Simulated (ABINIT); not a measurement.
# SnSe2 (P-3m1): G0W0 in ABINIT against the bands in the screening

Aim: move the bands in the screening of a G0W0 run on SnSe2 (P-3m1) over a wide range.

Method: PBE and many-body steps on it, plane waves, in ABINIT 10.8.3.

Most raw output is cut from this account.

**1. The structure**

It takes space group P-3m1 (No. 164, trigonal). The conventional cell has a = 3.811 Å, b = 3.811 Å, c = 6.136 Å, α = 90.00°, β = 90.00°, γ = 120.00°. Nearest to Sn lie 6 Se at 2.68 Å. Nearest to Se lie 3 Sn at 2.68 Å. Farther neighbours and most contacts between anions are not listed.

The cell and positions come from the Crystallography Open Database and are kept as given unless a step says otherwise.

**2. Screening, 3×3×2 mesh, 31 bands, screening to 130.6 eV**

This step: ABINIT 10.8.3; RPA screening on PBE, plane waves, norm-conserving pseudopotentials.

The RPA dielectric matrix is built and inverted for each q.

run.abi

```
acell 3*1.0 Angstrom
rprim 
  3.810999999987 0.000000000003 0.000000000000
  -1.905499999996 3.300422813810 0.000000000000
  0.000000000000 0.000000000000 6.136000000000
ntypat 2
znucl 50 34
natom 3
typat 1 2 2
xred 
  0.000000000000 0.000000000000 0.000000000000
  0.333333333333 0.666666666667 0.249000000000
  0.666666666667 0.333333333333 0.751000000000
pp_dirpath "pseudos"
pseudos "Sn.upf, Se.upf"
ecut 39
ngkpt 3 3 2
nshiftk 1
shiftk 0 0 0
kptopt 1
chksymbreak 0
istwfk *1
occopt 1
irdwfk 1
optdriver 3
nband 31
ecuteps 4.8
inclvkb 2
awtr 1
symchi 1
indata_prefix "in"
outdata_prefix "out"
tmpdata_prefix "tmp"
```

Run with:

```bash
$ OMP_NUM_THREADS=1 mpirun -n 8 abinit run.abi > log
```

The job ended after 6.9 s (8 MPI ranks of Arm Neoverse N1, shared host; peak memory 1.3 GiB).

Numbers from this step:

| Property | Result |
| --- | --- |
| ε∞ with local fields, on this mesh, along the program's q direction | 19.68 |
| the same without local fields | 22.74 |
| plasma frequency | 28.67 eV |
| plane waves in the screening matrix | 263 |

Local fields lower ε∞ by 13 %. On a Γ-centred mesh this coarse the value itself is usually too large, while a short band sum pulls it down.

**3. 31 bands**

This step: G0W0 on PBE, plane waves, norm-conserving pseudopotentials.

run.abi: that of step 2 with these lines changed.

```diff
@@ -24,8 +24,15 @@
 irdwfk 1
-optdriver 3
-nband 31
+optdriver 4
+nband 112
+gwcalctyp 0
+ecutsigx 39
+symsigma 1
+nkptgw 1
+kptgw 
+  0.0000000000 0.0000000000 0.0000000000
+bdgw 
+  21 25
 ecuteps 4.8
-inclvkb 2
-awtr 1
-symchi 1
+irdscr 1
+ppmodel 1
 indata_prefix "in"
```

Run time: 7.1 s. Hardware: 8 MPI ranks; peak memory 1.3 GiB; 56 s of CPU time.

This step gave:

| Item | Value |
| --- | --- |
| G0W0 gap on the points computed | 2.114 eV |
| starting gap on the mesh | 1.063 eV |
| k of the valence top | 0, 0, 0 |
| k of the conduction bottom | 0, 0, 0 |
| Z at the valence top | 0.771 |
| Z at the conduction bottom | 0.797 |
| least direct G0W0 gap on the computed points | 2.114 eV |

**4. Screening, 3×3×2 mesh, 43 bands, screening to 130.6 eV**

This step: RPA screening on PBE, plane waves, norm-conserving pseudopotentials.

run.abi: that of step 3 with these lines changed.

```diff
@@ -24,15 +24,8 @@
 irdwfk 1
-optdriver 4
-nband 112
-gwcalctyp 0
-ecutsigx 39
-symsigma 1
-nkptgw 1
-kptgw 
-  0.0000000000 0.0000000000 0.0000000000
-bdgw 
-  21 25
+optdriver 3
+nband 43
 ecuteps 4.8
-irdscr 1
-ppmodel 1
+inclvkb 2
+awtr 1
+symchi 1
 indata_prefix "in"
```

It took 11 s on 8 MPI ranks; peak memory 1.3 GiB.

Numbers from this step:

- ε∞ with local fields, on this mesh, along the program's q direction: 19.92
- the same without local fields: 22.94
- plasma frequency: 28.67 eV
- plane waves in the screening matrix: 263

**5. 43 bands**

The self-energy is evaluated for the states that the input lists, and the levels follow from it, in one-shot runs by the linearised quasiparticle equation.

This step: G0W0 on PBE, plane waves, norm-conserving pseudopotentials.

run.abi: that of step 4 with these lines changed.

```diff
@@ -24,8 +24,15 @@
 irdwfk 1
-optdriver 3
-nband 43
+optdriver 4
+nband 112
+gwcalctyp 0
+ecutsigx 39
+symsigma 1
+nkptgw 1
+kptgw 
+  0.0000000000 0.0000000000 0.0000000000
+bdgw 
+  21 25
 ecuteps 4.8
-inclvkb 2
-awtr 1
-symchi 1
+irdscr 1
+ppmodel 1
 indata_prefix "in"
```

The job ended after 7 s (8 MPI ranks; peak memory 1.3 GiB; 56 s of CPU time).

Numbers from this step:

- G0W0 gap on the points computed: 1.968 eV
- starting gap on the mesh: 1.063 eV
- k of the valence top: 0, 0, 0
- k of the conduction bottom: 0, 0, 0
- Z at the valence top: 0.782
- Z at the conduction bottom: 0.802
- least direct G0W0 gap on the computed points: 1.968 eV

The gap on the mesh goes from 1.06 eV to 1.97 eV, a correction of +0.91 eV.

**6. Screening, 3×3×2 mesh, 112 bands, screening to 130.6 eV**

This step: RPA screening on PBE, plane waves, norm-conserving pseudopotentials.

run.abi: that of step 5 with these lines changed.

```diff
@@ -24,15 +24,8 @@
 irdwfk 1
-optdriver 4
+optdriver 3
 nband 112
-gwcalctyp 0
-ecutsigx 39
-symsigma 1
-nkptgw 1
-kptgw 
-  0.0000000000 0.0000000000 0.0000000000
-bdgw 
-  21 25
 ecuteps 4.8
-irdscr 1
-ppmodel 1
+inclvkb 2
+awtr 1
+symchi 1
 indata_prefix "in"
```

Elapsed: 29 s, on 8 MPI ranks; peak memory 1.5 GiB.

Numbers from this step:

```yaml
eps_infinity_with_local_fields_on_this_mesh_along_the_program_s_q_direction: 20.16
the_same_without_local_fields: 23.01
plasma_frequency: 28.67 eV
plane_waves_in_the_screening_matrix: 263
```

**7. 112 bands**

This step: G0W0 on PBE, plane waves, norm-conserving pseudopotentials.

run.abi: that of step 6 with these lines changed.

```diff
@@ -24,8 +24,15 @@
 irdwfk 1
-optdriver 3
+optdriver 4
 nband 112
+gwcalctyp 0
+ecutsigx 39
+symsigma 1
+nkptgw 1
+kptgw 
+  0.0000000000 0.0000000000 0.0000000000
+bdgw 
+  21 25
 ecuteps 4.8
-inclvkb 2
-awtr 1
-symchi 1
+irdscr 1
+ppmodel 1
 indata_prefix "in"
```

Wall time 7 s (8 MPI ranks); peak memory 1.3 GiB.

This step gave:

| Item | Value |
| --- | --- |
| G0W0 gap on the points computed | 1.885 eV |
| starting gap on the mesh | 1.063 eV |
| k of the valence top | 0, 0, 0 |
| k of the conduction bottom | 0, 0, 0 |
| least direct G0W0 gap on the computed points | 1.885 eV |

Against the run before, the gap moves by −0.083 eV.

**8. Screening, 3×3×2 mesh, 230 bands, screening to 130.6 eV**

This step: RPA screening on PBE, plane waves, norm-conserving pseudopotentials.

run.abi: that of step 7 with these lines changed.

```diff
@@ -24,15 +24,8 @@
 irdwfk 1
-optdriver 4
-nband 112
-gwcalctyp 0
-ecutsigx 39
-symsigma 1
-nkptgw 1
-kptgw 
-  0.0000000000 0.0000000000 0.0000000000
-bdgw 
-  21 25
+optdriver 3
+nband 230
 ecuteps 4.8
-irdscr 1
-ppmodel 1
+inclvkb 2
+awtr 1
+symchi 1
 indata_prefix "in"
```

Elapsed: 59 s, on 8 MPI ranks; peak memory 1.9 GiB; 7.8 min of CPU time.

Numbers from this step:

```yaml
eps_infinity_with_local_fields_on_this_mesh_along_the_program_s_q_direction: 20.23
the_same_without_local_fields: 23.03
plasma_frequency: 28.67 eV
plane_waves_in_the_screening_matrix: 263
```

**9. 230 bands**

This step: G0W0 on PBE, plane waves, norm-conserving pseudopotentials.

run.abi: that of step 8 with these lines changed.

```diff
@@ -24,8 +24,15 @@
 irdwfk 1
-optdriver 3
-nband 230
+optdriver 4
+nband 112
+gwcalctyp 0
+ecutsigx 39
+symsigma 1
+nkptgw 1
+kptgw 
+  0.0000000000 0.0000000000 0.0000000000
+bdgw 
+  21 25
 ecuteps 4.8
-inclvkb 2
-awtr 1
-symchi 1
+irdscr 1
+ppmodel 1
 indata_prefix "in"
```

Wall time 7 s (8 MPI ranks); peak memory 1.3 GiB; 56 s of CPU time.

Numbers from this step:

| Quantity | Value |
| --- | --- |
| G0W0 gap on the points computed | 1.875 eV |
| starting gap on the mesh | 1.063 eV |
| k of the valence top | 0, 0, 0 |
| k of the conduction bottom | 0, 0, 0 |
| least direct G0W0 gap on the computed points | 1.875 eV |

Against the run before, the gap moves by −0.010 eV.

**10. Side by side**

Times are wall times on 8 MPI ranks of Arm Neoverse N1, shared host, good to a factor of about two. A run's time includes the screening step that it read.

```tsv
run	mesh	bands	screening cutoff (eV)	DFT gap (eV)	gap on the mesh (eV)	direct (eV)	ε∞ used	time
31 bands	3×3×2	112	130.6	1.063	2.114	2.114	19.68	14 s
43 bands	3×3×2	112	130.6	1.063	1.968	1.968	19.92	18 s
112 bands	3×3×2	112	130.6	1.063	1.885	1.885	20.16	36 s
230 bands	3×3×2	112	130.6	1.063	1.875	1.875	20.23	66 s
```

**11. What came out**

- 31 bands: 2.114 eV
- 43 bands: 1.968 eV
- 112 bands: 1.885 eV
- 230 bands: 1.875 eV
- known limits: not at the basis limit; exchange with frozen shells missing; no spin-orbit coupling; coarse k mesh

In words: The setting moved: bands in the screening. From 31 bands to 230 bands the gap moves by −0.24 eV, for 4.7 times the time. It holds to 0.03 eV from 112 bands on. Bands and screening cutoff are coupled, so a series along one setting does not show full convergence. Bands and cutoff are finite, so the gap is not at the basis limit. The miss can reach some tenths of an eV and take either sign; the mesh is an error of its own. In the G0W0 runs levels were corrected at 1 k point alone, so a gap called «on the mesh» is the least over those, and an edge elsewhere would be missed. The 3×3×2 mesh is coarse for this cell, which bears on the long-range parts of exchange and screening. The norm-conserving file of at least one element keeps a d shell over frozen s and p shells of the same row. Exchange with those shells is missing from the self-energy, an error of 0.3 to 0.9 eV in cases checked, whose sign depends on which edge lies on those atoms. The many-body steps are scalar-relativistic: spin-orbit coupling is not in them.

[Paths, hosts, dates, memory and timing lines, banners, echoed tables and standing remarks are left out of the program output.]

[Logs are printed without paths, hosts, clocks, repeated set-up lines and the standing remarks that a program may print on its own settings, such as how far it seeks lower states.]

[Runs of the session that timed out or met a known fault of the program may be left out.]

[Hosts, paths, dates, database ids (printed as entryN), source tags and the programs' standing remarks are cut or masked in the printed files.]

[G0W0 gaps are taken among the corrected bands and points alone; a level outside them can change the order at an edge.]

[Where the unnamed code stands beside ABINIT at settings called matched, ABINIT's density can come from a denser mesh and the files from another edition; pairs whose starting gaps differed by over 0.03 eV were left out, so agreement reads better than it is.]
